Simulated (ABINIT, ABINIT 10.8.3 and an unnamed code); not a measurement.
## Do two plane-wave codes agree on AlN (P6_3mc)?

Aim: repeat a many-body step on AlN (P6_3mc) in a second program.

Calculated with ABINIT 10.8.3 and the unnamed code; PBE and many-body steps on it, plane waves.

This is a report of a sequence of runs, with most program output left out.

The database entry behind the starting cell differs from later determinations by our own check (inner coordinate u about 0.002 short), so it need not match the best structure at ambient conditions.

### 1. Set-up

The structure is hexagonal, space group P6_3mc (No. 186). The conventional cell has a = 3.113 Å, b = 3.113 Å, c = 4.981 Å, α = 90.00°, β = 90.00°, γ = 120.00°. Nearest to Al lie 4 N at 1.89 Å. Nearest to N lie 4 Al at 1.89 Å. Farther neighbours and most contacts between anions are not listed.

The cell and positions come from the Crystallography Open Database and are kept as given unless a step says otherwise.

### 2. Empty states on the mesh, 6×6×4 mesh, 140 bands

This step: ABINIT 10.8.3; DFT, PBE, plane waves, norm-conserving pseudopotentials.

The sums over transitions need many empty states on a uniform mesh; this step solves for them.

File run.abi:

```
acell 3*1.0 Angstrom
rprim 
  3.113000000011 -0.000000000003 0.000000000000
  -1.556500000003 2.695937081992 0.000000000000
  0.000000000000 0.000000000000 4.981000000000
ntypat 2
znucl 13 7
natom 4
typat 1 1 2 2
xred 
  0.333333333333 0.666666666667 0.000000000000
  0.666666666667 0.333333333333 0.500000000000
  0.333333333333 0.666666666667 0.380000000000
  0.666666666667 0.333333333333 0.880000000000
pp_dirpath "pseudos"
pseudos "Al.upf, N.upf"
ecut 36
ngkpt 6 6 4
nshiftk 1
shiftk 0 0 0
kptopt 1
chksymbreak 0
irdden 1
istwfk *1
nband 140
prtvol 0
optdriver 6
gwr_task "HDIAGO"
paral_kgb 0
occopt 1
indata_prefix "in"
outdata_prefix "out"
tmpdata_prefix "tmp"
```

Run with:

```bash
$ OMP_NUM_THREADS=1 mpirun -n 56 abinit run.abi > log
```

This step gave:

```yaml
gap: 4.220 eV
k_of_the_valence_top: 0, 0, 0
k_of_the_conduction_bottom: 0, 0, 0
least_direct_gap: 4.220 eV
k_points_computed: 21
lowest_point_of_the_top_converged_band_above_the_valence_top: 105.1486 eV
```

On this mesh the gap is 4.220 eV.

The density comes from a self-consistent run that is not shown.

### 3. Screening, 6×6×4 mesh, 132 bands, screening to 190.5 eV

The RPA dielectric matrix is built and inverted for each q.

This step: RPA screening on PBE, plane waves, norm-conserving pseudopotentials.

Changes to run.abi since step 2:

```diff
@@ -22,10 +22,12 @@
 chksymbreak 0
-irdden 1
 istwfk *1
-nband 140
-prtvol 0
-optdriver 6
-gwr_task "HDIAGO"
-paral_kgb 0
 occopt 1
+irdwfk 1
+optdriver 3
+nband 132
+ecuteps 7
+inclvkb 2
+awtr 1
+symchi 1
+fftalg 112
 indata_prefix "in"
```

This step gave:

| Item | Value |
| --- | --- |
| ε∞ with local fields, on this mesh, along the program's q direction | 4.213 |
| the same without local fields | 4.642 |
| plasma frequency | 22.97 eV |
| plane waves in the screening matrix | 251 |

Local fields lower ε∞ by 9 %.

### 4. ABINIT, norm-conserving, Godby-Needs plasmon pole

The self-energy is evaluated for the states that the input lists, and the levels follow from it, in one-shot runs by the linearised quasiparticle equation.

This step: G0W0 on PBE, plane waves, norm-conserving pseudopotentials.

Changes to run.abi since step 3:

```diff
@@ -25,9 +25,16 @@
 irdwfk 1
-optdriver 3
+optdriver 4
 nband 132
+gwcalctyp 0
+ecutsigx 36
+symsigma 1
+nkptgw 1
+kptgw 
+  0.0000000000 0.0000000000 0.0000000000
+bdgw 
+  6 10
 ecuteps 7
-inclvkb 2
-awtr 1
-symchi 1
-fftalg 112
+irdscr 1
+ppmodel 1
+fftgw 11
 indata_prefix "in"
```

This step gave:

```
G0W0 gap on the points computed              : 5.581 eV
starting gap on the mesh                     : 4.220 eV
k of the valence top                         : 0, 0, 0
k of the conduction bottom                   : 0, 0, 0
Z at the valence top                         : 0.788
Z at the conduction bottom                   : 0.818
least direct G0W0 gap on the computed points : 5.581 eV
```

The gap on the mesh goes from 4.22 eV to 5.58 eV, a correction of +1.36 eV.

### 5. The unnamed code, norm-conserving, Godby-Needs plasmon pole

This step: unnamed code; G0W0 on PBE, plane waves, norm-conserving pseudopotentials.

G0W0 replaces the xc potential by the self-energy, built once from these orbitals. Only a window of levels is corrected, while the sums run over the empty bands that the input names.

File input.yaml:

```yaml
crystal:
  lattice:
    - [3.113, 0.0, 0.0]
    - [-1.5565, 2.695937082, 0.0]
    - [0.0, 0.0, 4.981]
  atoms:
    - { symbol: Al, position: [0.3333333333, 0.6666666667, 0.0] }
    - { symbol: Al, position: [0.6666666667, 0.3333333333, 0.5] }
    - { symbol: "N", position: [0.3333333333, 0.6666666667, 0.38] }
    - { symbol: "N", position: [0.6666666667, 0.3333333333, 0.88] }
kpoints:
  mp_grid: { grid: [6, 6, 4] }
hamiltonian:
  xc: pbe
  pseudopotentials: { kind: nc, accuracy: standard }
scf:
  occupations: { method: fixed }
gw:
  n_empty_bands: 124
  ecut_chi: 190.48
  qp_bands: [v2, c2]
  qp_kpoints: [[0.0, 0.0, 0.0]]
  screening: { model: godby_needs }
  pair_densities: pseudo
  plasmon_pole_fit_frequency: 22.9728
basis:
  ecutwfc: 979.61
```

Run with:

```bash
$ dft run input.yaml --threads 56 --pin off --max-ram 73728MiB --backend cpu --events-out ev --progress --plain --runs-dir out
```

Wall time 9.4 s (56 threads); peak memory 2.3 GiB.

Numbers from this step:

* G0W0 gap on the points computed: 5.604 eV
* starting gap on the mesh: 4.220 eV
* Z at the valence top: 0.7877
* Z at the conduction bottom: 0.8174
* k of the valence top: 0, 0, 0
* k of the conduction bottom: 0, 0, 0
* gap by the linearised equation: 5.609 eV

Against G0W0 in ABINIT (6×6×4 mesh, 132 bands, screening to 190.5 eV, Godby-Needs plasmon pole), the gap moves by +0.023 eV.

### 6. Side by side

Times are wall times on the hardware named with each run, good to a factor of about two.

| run | mesh | bands | screening cutoff (eV) | DFT gap (eV) | gap on the mesh (eV) | direct (eV) | ε∞ used | time |
| --- | --- | --- | --- | --- | --- | --- | --- | --- |
| ABINIT, norm-conserving, Godby-Needs plasmon pole | 6×6×4 | 132 | 190.5 | 4.220 | 5.581 | 5.581 | 4.21 | - |
| unnamed code, norm-conserving, Godby-Needs plasmon pole | 6×6×4 | 132 | 190.48 | 4.220 | 5.604 | - | 4.23 | 9.4 s |

### 7. Summary of results

```
ABINIT, norm-conserving, Godby-Needs plasmon pole : 5.581 eV
unnamed code, norm-conserving, Godby-Needs plasmon pole : 5.604 eV
known limits                                      : not at the basis limit
```

What this shows: unnamed code, norm-conserving, Godby-Needs plasmon pole lies +0.023 eV from ABINIT, norm-conserving, Godby-Needs plasmon pole; the starts differ by +0.000 eV and the shifts by +0.023 eV. The unnamed code solves the quasiparticle equation for its root while ABINIT linearises it; linearised, the unnamed code gives 5.609 eV, +0.028 eV from ABINIT. The unnamed code builds its density on the GW mesh itself and its time holds the whole chain; ABINIT read a density from a denser mesh. Bands and cutoff are finite, so the gap is not at the basis limit. The miss can reach some tenths of an eV and take either sign; the mesh is an error of its own. In the G0W0 runs levels were corrected at 1 k point alone, so a gap called «on the mesh» is the least over those, and an edge elsewhere would be missed.

[Paths, hosts, dates, memory and timing lines, banners, echoed tables and standing remarks are left out of the program output.]

[Logs are printed without paths, hosts, clocks, repeated set-up lines and the standing remarks that a program may print on its own settings, such as how far it seeks lower states.]

[Runs of the session that timed out or met a known fault of the program may be left out.]

[Hosts, paths, dates, database ids (printed as entryN), source tags and the programs' standing remarks are cut or masked in the printed files.]

[G0W0 gaps are taken among the corrected bands and points alone; a level outside them can change the order at an edge.]

[Where the unnamed code stands beside ABINIT at settings called matched, ABINIT's density can come from a denser mesh and the files from another edition; pairs whose starting gaps differed by over 0.03 eV were left out, so agreement reads better than it is.]
